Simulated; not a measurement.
G0W0 rungs for CaSnO3 (R-3).

The structure is trigonal, space group R-3 (No. 148). The conventional cell has a = 5.487 Å, b = 5.487 Å, c = 15.287 Å, α = 90.00°, β = 90.00°, γ = 120.00°. Nearest to Ca lie 6 O at 2.29 to 2.57 Å. Sn has 6 O at 2.01 to 2.06 Å nearest. O has 2 Sn at 2.01 to 2.06 Å and 2 Ca at 2.29 to 2.57 Å nearest. Farther neighbours and most contacts between anions are not listed.

```xyz
10
Lattice="2.7435 1.5840 5.0955 -2.7435 1.5840 5.0955 0.0000 -3.1679 5.0955" Properties=species:S:1:pos:R:3 pbc="T T T"
Ca    0.0000    0.0000    9.6764
Ca    0.0000    0.0000    5.6101
Sn    0.0000    0.0000   12.9125
Sn    0.0000    0.0000    2.3740
O     2.0851   -0.0855    6.5579
O    -1.1166   -1.7630    6.5579
O    -0.9685    1.8485    6.5579
O    -2.0851    0.0855    8.7286
O     1.1166    1.7630    8.7286
O     0.9685   -1.8485    8.7286
```

The cell and positions come from the Crystallography Open Database and are kept as given unless a step says otherwise. PAW set soft_2, made with PBE.

Runs so far (start LDA, default PAW files, 4×4×4 mesh). Times are wall times on 1 × NVIDIA H100 80GB HBM3 (shared by 3 runs) with 3 threads of AMD EPYC 7R13 (Zen 3), shared host, good to a factor of about two.

```tsv
bands summed	cutoff (eV)	gap on the mesh (eV)	time
182	60	4.957	16 s
438	120	5.091	23 s
```

Question: What should the next rung give, with 895 bands and screening to 200 eV, and where is the limit?

The error falls about as one over the bands when the cutoff rises with them. A line through the two highest rungs given predicts 5.140 eV; the run gave 5.184 eV, a miss of 0.045 eV, so the law fails here: the steps don't follow it yet. The two highest rungs put the limit near 5.274 eV, the pair below near 5.186 eV; neither can be trusted until a further rung is run.

Gaps are over the mesh's points; an edge off the mesh would be missed. Limits: not at the basis limit; no spin-orbit coupling.

[Paths, hosts, dates, memory and timing lines, banners, echoed tables and standing remarks are left out of the program output.]

[Logs are printed without paths, hosts, clocks, repeated set-up lines and the standing remarks that a program may print on its own settings, such as how far it seeks lower states.]

[Runs of the session that timed out or met a known fault of the program may be left out.]

[Cells called generated may have been cut or substituted from an entry of the Crystallography Open Database or the Materials Project.]

[Hosts, paths, dates, database ids (printed as entryN), source tags and the programs' standing remarks are cut or masked in the printed files.]
